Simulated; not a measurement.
## NbC (Niobocarbide, Fm-3m) under biaxial strain in the (001) plane

Wanted: the shifts of the zone-centre modes of NbC (Niobocarbide, Fm-3m) with strain.

Main program and level: unnamed code; DFT PBEsol, scalar-relativistic, plane waves, PAW; PAW set soft_1.

## (1) The structure

The structure is cubic, space group Fm-3m (No. 225). The conventional cell has a = 4.469 Å, b = 4.469 Å, c = 4.469 Å, α = 90.00°, β = 90.00°, γ = 90.00°. C has 6 Nb at 2.23 Å nearest. Nearest to Nb lie 6 C at 2.23 Å. Farther neighbours are not listed.

As a file:

```cif
data_structure
_symmetry_space_group_name_H-M 'Fm-3m'
_symmetry_Int_Tables_number 225
_cell_length_a 4.4691
_cell_length_b 4.4691
_cell_length_c 4.4691
_cell_angle_alpha 90.000
_cell_angle_beta 90.000
_cell_angle_gamma 90.000
_cell_volume 89.26
loop_
_atom_site_label
_atom_site_type_symbol
_atom_site_symmetry_multiplicity
_atom_site_Wyckoff_symbol
_atom_site_fract_x
_atom_site_fract_y
_atom_site_fract_z
_atom_site_occupancy
C1 C 4 b 0.50000 0.00000 0.00000 1
Nb1 Nb 4 a 0.00000 0.00000 0.00000 1
```

## (2) Bringing the structure to rest

The cell and atoms are relaxed, since residual forces and stress would shift the frequencies.

Input file input.yaml:

```yaml
crystal:
  lattice:
    - [0.0, 2.23455, 2.23455]
    - [2.23455, 0.0, 2.23455]
    - [2.23455, 2.23455, 0.0]
  atoms:
    - { symbol: C, position: [0.5, 0.5, 0.5] }
    - { symbol: Nb, position: [0.0, 0.0, 0.0] }
kpoints:
  mp_grid: { grid: [16, 16, 16] }
hamiltonian:
  xc: pbesol
  pseudopotentials: { kind: paw, paw: { folder: soft_1 }, xc_functional: pbe }
scf:
  occupations: { method: gaussian, width: 0.1 }
output:
  forces: true
  stress: true
  eigenvalues: true
  write_density: true
  write_potential: true
  elf: true
  volumetric_format: npy
relax:
  adjacent_minimum: "off"
  f_tol: 0.005
  max_steps: 80
  cell: { stress_tol: 0.05 }
```

On the command line:

```console
$ dft run input.yaml --threads 4 --pin off --max-ram 10240MiB --backend cpu --events-out ev --progress --plain --runs-dir out
```

Numbers of over 12 decimals in the logs are rounded to 6 here.

Log:

```text
Engine: dft, aarch64-unknown-linux-gnu
Pseudopotentials: kind: paw
Pseudopotential: C, paw, valence charge 4, recommended cutoff 420 eV (normal), soft_1/C.paw
Pseudopotential: Nb, paw, valence charge 13, recommended cutoff 420 eV (normal), soft_1/Nb.paw
Functional definition: PBEsol
  exchange = pbesol_x
  correlation = pbesol_c
Crystal: 2 atoms, lattice volume = 22.315 Å³
Basis set: ecut = 420 eV, 411 PW (Γ), exchange–correlation on 48×48×48 points (8 copies of the dense FFT grid, shifted against one another)
Bands: 13, of which v1, the nominal top of the filled ones, is band 9 counted from 1 (8 counted from 0)
Symmetry: 48 space group operations
Space group: Fm-3m (ITA 225), of the structure as read, at distance tolerance 2.8e-5 Å
k-points: 145 of 4096
Non-local potential: C, projectors of the file, l = 0: 2, l = 1: 2, l = 2: 1
Non-local potential: Nb, projectors of the file, l = 0: 3, l = 1: 2, l = 2: 2, l = 3: 1
PAW form: soft (Blöchl's): semilocal exchange-correlation on the pseudo side does not see the compensation charge
PAW frozen core: C, regenerated for the run's functional, and the local potential with it (the file was generated under x = pbe(κ = 0.804, μ = 0.219515), c = pbe(β = 0.066725))
PAW frozen core: Nb, regenerated for the run's functional, and the local potential with it (the file was generated under x = pbe(κ = 0.804, μ = 0.219515), c = pbe(β = 0.066725))
PAW one-centre angular grid: C, 110 points (default); XC on 64 Gauss nodes
PAW one-centre angular grid: Nb, 590 points (default); XC on 64 Gauss nodes
Initial density: superposition of atomic densities (chi_scale 0.1, normalization cell, long waves kept (reshape's long-wave potential 0.00 eV rms))
Initial wavefunctions: pseudopotential atomic-orbital guess
Functional: x = pbesol(κ = 0.804, μ = 0.123457), c = pbesol(β = 0.046)
SCF iter   1: F=—  HF=-4745.556419 eV  |F-HF|=—  |Δ(HF+E_count)|=         —  Δρ=1.59e-1  dr2=8.34e0  ethr=3.10e-3  ⟨swp⟩=5.0  Hψ=9135  notcnv=0
preconditioner: auto → none  [metal: Δε(μ)=0.006 eV  Ē_g=10.626 eV  σ=0.100 eV  W_gap=0.04  n_scr=8 (ndim 8)  ℏωp=23.6 eV  f_vac=0.000  D(μ)=0.82/eV (n_scr^D=8)  sad-step TF]
SCF iter   2: F=—  HF=-4744.478769 eV  |F-HF|=—  |Δ(HF+E_count)|=    1.08e0  Δρ=1.13e-1  dr2=4.20e0  ethr=3.10e-3  ⟨swp⟩=2.1  Hψ=3697  notcnv=0  defer=53
SCF iter   3: F=—  HF=-4743.440599 eV  |F-HF|=—  |Δ(HF+E_count)|=    1.04e0  Δρ=1.99e-2  dr2=1.22e-1  ethr=3.10e-3  ⟨swp⟩=2.7  Hψ=3598  notcnv=0  defer=53
SCF iter   4: F=—  HF=-4743.414649 eV  |F-HF|=—  |Δ(HF+E_count)|=   2.59e-2  Δρ=1.23e-3  dr2=1.46e-4  ethr=7.16e-4  ⟨swp⟩=2.0  Hψ=3603  notcnv=0  defer=53
SCF iter   5: F=—  HF=-4743.414815 eV  |F-HF|=—  |Δ(HF+E_count)|=   1.65e-4  Δρ=2.43e-4  dr2=5.88e-6  ethr=8.59e-7  ⟨swp⟩=2.1  Hψ=2611  notcnv=0  defer=53
SCF iter   6: F=—  HF=-4743.414818 eV  |F-HF|=—  |Δ(HF+E_count)|=   2.70e-6  Δρ=1.73e-5  dr2=1.45e-8  ethr=5.88e-10  ⟨swp⟩=8.1  Hψ=12095  notcnv=0
SCF iter   7: F=-4743.414818 eV  HF=-4743.414818 eV  |F-HF|=1.57e-9  |Δ(HF+E_count)|=   1.99e-8  Δρ=2.66e-6  dr2=1.99e-9  ethr=8.53e-11  ⟨swp⟩=4.6  Hψ=9165  notcnv=0
SCF 1 converged in 7 iterations: F = -4743.414818 eV  dr2 = 1.99e-9
  greatest PAW one-centre occupation: 0.998 electrons in one spin orbital (limit 2), on the Nb atom at site 1 (counted from 0), in its partial waves of l = 0
relax step   1: F+E_penalty+E_count = -4743.41481757 eV  Δ(F+E_penalty+E_count) = +0.000e0 eV  max|allowed force component| = 6.278e-30 eV/Å  Δτ_max = 0.0000 Å  P = -4.033 GPa  Ω = 22.315 Å³  (7 SCF iters, dr2 threshold 1.00e-7 eV, accepted)
Crystal: 2 atoms, lattice volume = 21.881 Å³
Initial density: handed on by an earlier stage of this run
Initial wavefunctions: those handed on with the density
iter 1 solved again at ethr=3.89e-5 eV; its pass at ethr=3.10e-3 eV (dr2=6.61e-3 eV) is discarded
SCF iter   1: F=—  HF=-4743.419273 eV  |F-HF|=—  |Δ(HF+E_count)|=         —  Δρ=4.76e-3  dr2=6.28e-3  ethr=3.89e-5  ⟨swp⟩=1.0  Hψ=10812  notcnv=0
preconditioner: auto → none  [metal: Δε(μ)=0.051 eV  Ē_g=9.566 eV  σ=0.100 eV  W_gap=0.28  n_scr=8 (ndim 8)  ℏωp=23.8 eV  f_vac=0.000  D(μ)=0.70/eV (n_scr^D=0)]
SCF iter   2: F=—  HF=-4743.418076 eV  |F-HF|=—  |Δ(HF+E_count)|=   1.20e-3  Δρ=1.90e-3  dr2=1.06e-3  ethr=3.69e-5  ⟨swp⟩=1.2  Hψ=1947  notcnv=0
SCF iter   3: F=—  HF=-4743.417830 eV  |F-HF|=—  |Δ(HF+E_count)|=   2.46e-4  Δρ=2.57e-4  dr2=1.32e-5  ethr=6.23e-6  ⟨swp⟩=1.6  Hψ=2146  notcnv=0
SCF iter   4: F=—  HF=-4743.417828 eV  |F-HF|=—  |Δ(HF+E_count)|=   1.30e-6  Δρ=3.51e-5  dr2=1.39e-7  ethr=7.75e-8  ⟨swp⟩=2.1  Hψ=2335  notcnv=0
iter 5 did not close the SCF: its close was put off for the readings that it lacked (scf_convergence_deferred on its scf_iter line)
SCF iter   5: F=-4743.417829 eV  HF=-4743.417829 eV  |F-HF|=8.91e-10  |Δ(HF+E_count)|=   4.78e-8  Δρ=5.86e-6  dr2=3.46e-9  ethr=8.16e-10  ⟨swp⟩=2.5  Hψ=2909  notcnv=0
SCF iter   6: F=-4743.417829 eV  HF=-4743.417829 eV  |F-HF|=1.42e-10  |Δ(HF+E_count)|=  6.78e-10  Δρ=7.83e-7  dr2=1.69e-10  ethr=2.04e-11  ⟨swp⟩=4.8  Hψ=8816  notcnv=0
SCF 2 converged in 6 iterations: F = -4743.417829 eV  dr2 = 1.69e-10
relax step   2: F+E_penalty+E_count = -4743.41782855 eV  Δ(F+E_penalty+E_count) = -3.011e-3 eV  max|allowed force component| = 3.024e-30 eV/Å  Δτ_max = 0.0000 Å  P = +2.199 GPa  Ω = 21.881 Å³  energy of the carried Pulay correction = +3.844e-4 eV  (6 SCF iters, dr2 threshold 2.00e-7 eV, accepted)
Crystal: 2 atoms, lattice volume = 22.032 Å³
iter 1 solved again at ethr=4.86e-6 eV; its pass at ethr=3.10e-3 eV (dr2=8.26e-4 eV) is discarded
SCF iter   1: F=—  HF=-4743.418888 eV  |F-HF|=—  |Δ(HF+E_count)|=         —  Δρ=1.68e-3  dr2=7.94e-4  ethr=4.86e-6  ⟨swp⟩=1.0  Hψ=10357  notcnv=0
preconditioner: auto → none  [metal: Δε(μ)=0.090 eV  Ē_g=9.484 eV  σ=0.100 eV  W_gap=0.48  n_scr=8 (ndim 8)  ℏωp=23.7 eV  f_vac=0.000  D(μ)=0.72/eV (n_scr^D=0)]
SCF iter   2: F=—  HF=-4743.418736 eV  |F-HF|=—  |Δ(HF+E_count)|=   1.51e-4  Δρ=6.73e-4  dr2=1.34e-4  ethr=4.67e-6  ⟨swp⟩=1.2  Hψ=1950  notcnv=0
SCF iter   3: F=—  HF=-4743.418705 eV  |F-HF|=—  |Δ(HF+E_count)|=   3.14e-5  Δρ=9.04e-5  dr2=1.65e-6  ethr=7.89e-7  ⟨swp⟩=1.6  Hψ=2161  notcnv=0
iter 4 did not close the SCF: its close was put off for the readings that it lacked (scf_convergence_deferred on its scf_iter line)
SCF iter   4: F=-4743.418705 eV  HF=-4743.418705 eV  |F-HF|=5.67e-10  |Δ(HF+E_count)|=   3.20e-7  Δρ=1.25e-5  dr2=1.72e-8  ethr=9.68e-9  ⟨swp⟩=2.1  Hψ=2362  notcnv=0
iter 5 did not close the SCF: its close was put off for the readings that it lacked (scf_convergence_deferred on its scf_iter line)
SCF iter   5: F=-4743.418705 eV  HF=-4743.418705 eV  |F-HF|=7.37e-11  |Δ(HF+E_count)|=   6.34e-9  Δρ=1.98e-6  dr2=3.79e-10  ethr=1.01e-10  ⟨swp⟩=2.3  Hψ=2823  notcnv=0
SCF iter   6: F=-4743.418705 eV  HF=-4743.418705 eV  |F-HF|=1.73e-11  |Δ(HF+E_count)|=  9.64e-11  Δρ=2.75e-7  dr2=2.13e-11  ethr=2.23e-12  ⟨swp⟩=4.1  Hψ=8138  notcnv=0
SCF 3 converged in 6 iterations: F = -4743.418705 eV  dr2 = 2.13e-11
relax step   3: F+E_penalty+E_count = -4743.41870474 eV  Δ(F+E_penalty+E_count) = -8.762e-4 eV  max|allowed force component| = 3.123e-30 eV/Å  Δτ_max = 0.0000 Å  P = -0.044 GPa  Ω = 22.032 Å³  energy of the carried Pulay correction = +2.496e-4 eV  (6 SCF iters, dr2 threshold 2.00e-7 eV, accepted)
[...]
relax step   4: F+E_penalty+E_count = -4743.41846501 eV  Δ(F+E_penalty+E_count) = +2.397e-4 eV  max|allowed force component| = 3.188e-30 eV/Å  Δτ_max = 0.0000 Å  P = -0.059 GPa  Ω = 22.032 Å³  stress off target by 5.93e-2 GPa  SCF on the basis re-selected at this cell (its energy is not comparable with the rows above)  (8 SCF iters)
[...]
relax step   5: F+E_penalty+E_count = -4743.41846938 eV  Δ(F+E_penalty+E_count) = -4.370e-6 eV  max|allowed force component| = 2.136e-30 eV/Å  Δτ_max = 0.0000 Å  P = -0.001 GPa  Ω = 22.028 Å³  energy of the carried Pulay correction = +3.617e-6 eV  (7 SCF iters, accepted)
iter 1 solved again at ethr=2.87e-8 eV; its pass at ethr=3.10e-3 eV (dr2=4.88e-6 eV) is discarded
SCF iter   1: F=—  HF=-4743.418460 eV  |F-HF|=—  |Δ(HF+E_count)|=         —  Δρ=1.53e-6  dr2=2.03e-10  ethr=2.87e-8  ⟨swp⟩=3.2  Hψ=14978  notcnv=0
eigensolver tolerance schedule: the retry pair's looser diagonalisation over-reported the residual by 24025.13 of it (diagonalisation noise at 0.29 of the residual, at the tolerance the schedule requests for it); recorded, not acted on — ethr = c·dr2/N_el stays at c = 1.0e-1
preconditioner: auto → none  [metal: Δε(μ)=0.082 eV  Ē_g=9.491 eV  σ=0.100 eV  W_gap=0.44  n_scr=8 (ndim 8)  ℏωp=23.7 eV  f_vac=0.000  D(μ)=0.71/eV (n_scr^D=0)]
SCF iter   2: F=—  HF=-4743.418460 eV  |F-HF|=—  |Δ(HF+E_count)|=   7.94e-7  Δρ=7.47e-7  dr2=4.06e-11  ethr=1.20e-12  ⟨swp⟩=3.0  Hψ=3933  notcnv=0
iter 3 did not close the SCF: its close was put off for the readings that it lacked (scf_convergence_deferred on its scf_iter line)
SCF iter   3: F=-4743.418460 eV  HF=-4743.418460 eV  |F-HF|=4.55e-12  |Δ(HF+E_count)|=  6.37e-12  Δρ=4.24e-7  dr2=9.99e-12  ethr=1.00e-12  ⟨swp⟩=1.0  Hψ=1885  notcnv=0
iter 4 did not close the SCF: its close was put off for the readings that it lacked (scf_convergence_deferred on its scf_iter line)
SCF iter   4: F=-4743.418460 eV  HF=-4743.418460 eV  |F-HF|=0.00e0  |Δ(HF+E_count)|=  7.28e-12  Δρ=2.99e-8  dr2=2.31e-13  ethr=1.00e-12  ⟨swp⟩=1.0  Hψ=1885  notcnv=0
iter 5 did not close the SCF: its close was put off for the readings that it lacked (scf_convergence_deferred on its scf_iter line)
SCF iter   5: F=-4743.418460 eV  HF=-4743.418460 eV  |F-HF|=9.09e-13  |Δ(HF+E_count)|=  9.09e-13  Δρ=1.08e-8  dr2=2.43e-14  ethr=1.00e-12  ⟨swp⟩=1.0  Hψ=1885  notcnv=0
iter 6 did not close the SCF: its close was put off for the readings that it lacked (scf_convergence_deferred on its scf_iter line)
SCF iter   6: F=-4743.418460 eV  HF=-4743.418460 eV  |F-HF|=9.09e-13  |Δ(HF+E_count)|=  2.73e-12  Δρ=4.16e-9  dr2=4.64e-15  ethr=1.00e-12  ⟨swp⟩=1.0  Hψ=1885  notcnv=0
SCF iter   7: F=-4743.418460 eV  HF=-4743.418460 eV  |F-HF|=9.09e-13  |Δ(HF+E_count)|=  2.73e-12  Δρ=1.53e-9  dr2=5.97e-16  ethr=1.00e-12  ⟨swp⟩=2.0  Hψ=4886  notcnv=0
SCF 6 converged in 7 iterations: F = -4743.418460 eV  dr2 = 5.97e-16
relax step   6: F+E_penalty+E_count = -4743.41845952 eV  Δ(F+E_penalty+E_count) = +9.856e-6 eV  max|allowed force component| = 2.334e-30 eV/Å  Δτ_max = 0.0000 Å  P = -0.001 GPa  Ω = 22.028 Å³  stress off target by 7.86e-4 GPa  SCF on the basis re-selected at this cell (its energy is not comparable with the rows above)  (7 SCF iters)
basis re-selected at this cell: Δ(F+E_penalty+E_count) = +9.856e-6 eV, ΔP = -0.000 GPa vs the last step (what re-selecting the basis moved, of the pressure what is left beyond the Pulay correction that the steps carried, after the strain that the cell walked since its last selection, with what the two solves' SCF thresholds leave and, on support functions, any second-order correction that the steps lacked; it is no m [...]
SCF converged after 7 iterations
Free energy (F): -4743.418460 eV
Harris-Foulkes:  -4743.418460 eV  (|F-HF|=9.09e-13)
Internal energy: -4743.414888 eV  (E = F + TS)
E sigma→0 (E₀):  -4743.416674 eV
Entropy (-TS):   -0.003572 eV (-1.786 meV/atom)
Fermi energy:    18.948956 eV
--- Per-component energies (eV) ---
  E_band       = -29.351197
  E_kinetic    = 460.959988
  E_local      = -641.021764  (includes V_loc(G=0)·N_el)
  E_nonlocal   = 117.318100
  E_hartree    = 209.427481
  E_xc         = -213.169449
  E_vxc        = -260.311383  (∫ρ·V_xc dr)
  E_paw        = -3121.394169  (= ΣΔE_a)
  E_vpaw       = -125.151146  (= ΣTr[D̂ρ^β])
  E_aug_tail   = 0.000047  (compensation charges beyond the density's cutoff)
  E_ewald      = -1555.744932
  E_core_change = 0.209810  (= ΣΔE_core)
  E_smearing   = -0.003572  (= −TS)
  E_closure    = 0.000000  (closes the sum)
  Σ components = -4743.418460   (vs F -4743.418460, Δ=0.00e0)
--- Forces (eV/Å), atoms counted from 1 ---
  atom   1  C      0.00000000    -0.00000000    -0.00000000
  atom   2  Nb    -0.00000000     0.00000000     0.00000000
  max |Σ_I F_I| component: 4.27e-30 eV/Å
--- Stress (GPa, compression-positive) ---
       -0.000786      -0.000000      -0.000000
       -0.000000      -0.000786      -0.000000
       -0.000000       0.000000      -0.000786
  P = ⅓ Tr σ = -0.0008 GPa (-0.008 kbar)
--- Band table (eV; the first three rows and the last of 145) ---
  k-point 0: bands = [... 5 lower, 17.6153, 17.6153, 17.6153, 18.7608, 18.7608, 18.7608, 19.3318, 19.3318]
  k-point 1: bands = [... 5 lower, 17.1538, 17.4543, 17.4543, 18.1571, 18.1571, 19.0257, 20.2970, 20.2970]
  k-point 2: bands = [... 5 lower, 16.2632, 16.6659, 16.6659, 18.2244, 18.2244, 19.4035, 21.6083, 21.6083]
  k-point 144: bands = [... 5 lower, 14.2751, 14.5423, 14.5423, 20.5386, 20.5386, 22.3022, 24.2738, 24.5410]
--- Relaxed structure (4 steps of the walk, 4 accepted, 2 SCFs on fresh bases) ---
  F+E_penalty+E_count = -4743.41845952 eV   max|allowed force component| = 2.334e-30 eV/Å   (the final SCF, on the basis selected at the relaxed cell)
  cell:  # Å, volume = 22.0283 Å³
    - [0, 2.224933, 2.224933]
    - [2.224933, 0, 2.224933]
    - [2.224933, 2.224933, 0]
  atoms:
    - { symbol: C, position: [0.5, 0.5, 0.5] }
    - { symbol: Nb, position: [0, 0, 0] }
```

Elapsed: 4.5 s, on 4 threads of Arm Neoverse V2, shared host; peak memory 0.35 GiB.

Relaxation path:

```
step  energy less that of the first step (eV)  largest force component (eV/Å)  pressure (GPa)  volume (Å³)
   1                                   0.0000                          0.0000           -4.03        22.32
   2                                  -0.0030                          0.0000            2.20        21.88
   3                                  -0.0039                          0.0000           -0.04        22.03
  4*                                  -0.0036                          0.0000           -0.06        22.03
   5                                  -0.0037                          0.0000            0.00        22.03
  6*                                  -0.0036                          0.0000            0.00        22.03
```

Relaxation steps marked * repeat the geometry before them on a plane-wave basis chosen anew for their cell, so energy and pressure can jump there.

Forces are held to the 48 operations that the run works with; a distortion that breaks them can't arise in this run.

```
conventional cell, symmetrised  before  after  change
                         a (Å)   4.469  4.450  -0.4 %
                         b (Å)   4.469  4.450  -0.4 %
                         c (Å)   4.469  4.450  -0.4 %
              volume (Å³/atom)   11.16  11.01  -1.3 %
```

Final coordinates:

```xyz
2
Lattice="0.0000 2.2249 2.2249 2.2249 0.0000 2.2249 2.2249 2.2249 0.0000" Properties=species:S:1:pos:R:3 pbc="T T T"
C     2.2249    2.2249    2.2249
Nb    0.0000    0.0000    0.0000
```

This step gave:

| Property | Result |
| --- | --- |
| pressure | -7.86e-4 GPa |
| volume per atom | 11.01 Å³ |
| gap on the k-mesh | 0 eV |

Valence density in the ac plane of the conventional cell at fractional y = 0.000, with atoms of C and Nb within 0.2 Å of it. It is the smooth field of the valence electrons, not physical close to the nuclei.

Ten even steps from '0' (0.2 e/Å³) to '9' (5.0 e/Å³), each cell a mean:
```
98300122210169
74100112100036
11000000000001
00000000000000
10000134200001
22001489720012
22101799940022
22101699830012
21000367410011
00000011100000
00000000000000
42000011000013
97200122200148
99400222210179
```
Columns run along a (4.4 Å), rows up along c (4.4 Å), edges of the conventional cell, whose origin can differ from the input's. Atoms in or near the plane, at fractional coordinates: C at (0.50, 0.00), C at (0.00, 0.50), Nb at (0.00, 0.00), Nb at (0.50, 0.50).

ELF in the ac plane of the conventional cell at fractional y = 0.000, with atoms of C and Nb within 0.2 Å of it. It is the smooth field of the valence electrons, not physical close to the nuclei.

Ten even steps from '0' (0.10) to '9' (0.76), each cell a mean:
```
59727942793496
98416999983269
43114677652124
33321122211233
99731477621589
68933898962697
06934952872792
27934965972794
99832699841699
76521244311467
22112333332112
76215899973147
89626976893389
28727920693495
```
Columns run along a (4.4 Å), rows up along c (4.4 Å), edges of the conventional cell, whose origin can differ from the input's. Atoms in or near the plane, at fractional coordinates: C at (0.50, 0.00), C at (0.00, 0.50), Nb at (0.00, 0.00), Nb at (0.50, 0.50).

Electrostatic potential energy in the ac plane of the conventional cell at fractional y = 0.000, with atoms of C and Nb within 0.2 Å of it. With pseudopotentials it is smooth inside the atoms' cores, unlike the true potential.

Ten even steps from '_' (-56 eV) to '@' (18 eV), each cell a mean:
```
__..==%%@@**::..==%%@@**--__
::--**@@@@@@****%%@@@@%%++--
**##%%@@@@@@@@@@@@@@@@@@%%**
@@@@@@@@@@@@%%%%%%@@@@@@@@@@
%%@@@@@@%%**====++%%@@@@@@%%
--**@@@@##--..__::++%%@@%%==
__--%%@@**::______==%%@@**..
..==%%@@**--____..==%%@@**::
**%%@@@@%%++--::--**@@@@@@**
@@@@@@@@@@%%****##%%@@@@@@@@
%%%%@@@@@@@@@@@@@@@@@@@@@@%%
==++%%@@@@@@%%%%@@@@@@%%**==
__::++%%@@%%==--**@@@@##--..
____==%%@@**..__--%%@@**::__
```
Columns run along a (4.4 Å; values clipped at the 3rd and 97th percentile), rows up along c (4.4 Å), edges of the conventional cell, whose origin can differ from the input's. Atoms in or near the plane, at fractional coordinates: C at (0.50, 0.00), C at (0.00, 0.50), Nb at (0.00, 0.00), Nb at (0.50, 0.50).

In this step the volume went from 11.16 to 11.01 Å³/atom.

## (3) Tight relaxation

Phonons need small forces and stress, so the relaxation is finished with tight tolerances on 16×16×16 k points.

input.yaml, the sections that differ from step 2:

```yaml
crystal:
  lattice:
    - [0.0, 2.2249334336, 2.2249334336]
    - [2.2249334336, 0.0, 2.2249334336]
    - [2.2249334336, 2.2249334336, 0.0]
  atoms:
    - { symbol: C, position: [0.5, 0.5, 0.5] }
    - { symbol: Nb, position: [0.0, 0.0, 0.0] }
scf:
  occupations: { method: methfessel_paxton, width: 0.2 }
output:
  forces: true
  stress: true
  eigenvalues: true
relax:
  adjacent_minimum: "off"
  f_tol: 0.001
  max_steps: 60
  cell: { stress_tol: 0.01 }
# kpoints, hamiltonian: as in step 2
```

Log:

```text
[...]
Crystal: 2 atoms, lattice volume = 22.028 Å³
Basis set: ecut = 420 eV, 411 PW (Γ), exchange–correlation on 48×48×48 points (8 copies of the dense FFT grid, shifted against one another)
Bands: 13, of which v1, the nominal top of the filled ones, is band 9 counted from 1 (8 counted from 0)
Symmetry: 48 space group operations
[...]
k-points: 145 of 4096
[...]
k-point 144: bands = [... 5 lower, 14.2763, 14.5435, 14.5435, 20.5402, 20.5402, 22.3040, 24.2757, 24.5431, ... 4 higher]
--- Relaxed structure (2 steps of the walk, 2 accepted, 1 SCFs on fresh bases) ---
[...]
cell:  # Å, volume = 22.0268 Å³
    - [0, 2.224882, 2.224882]
    - [2.224882, 0, 2.224882]
    - [2.224882, 2.224882, 0]
  atoms:
    - { symbol: C, position: [0.5, 0.5, 0.5] }
    - { symbol: Nb, position: [0, 0, 0] }
[key lines of the parts left out:]
SCF converged after 5 iterations
Free energy (F): -4743.416643 eV
Fermi energy:    18.956885 eV
P = ⅓ Tr σ = 0.0073 GPa (0.073 kbar)
```

Wall time 2.4 s (4 threads); peak memory 0.35 GiB.

Little changed from the start: no atom moved by 0.005 Å and no cell edge by 0.1 %.

This step gave:

- pressure: 0.007286 GPa

The forces vanish by symmetry and the pressure is 0.007 GPa, within the tolerances set. The cell now holds 11.01 Å³/atom.

[end of part 1 of 3]

[Logs are printed without paths, hosts, clocks, repeated set-up lines and the standing remarks that a program may print on its own settings, such as how far it seeks lower states.]

[Hosts, paths, dates, database ids (printed as entryN), source tags and the programs' standing remarks are cut or masked in the printed files.]
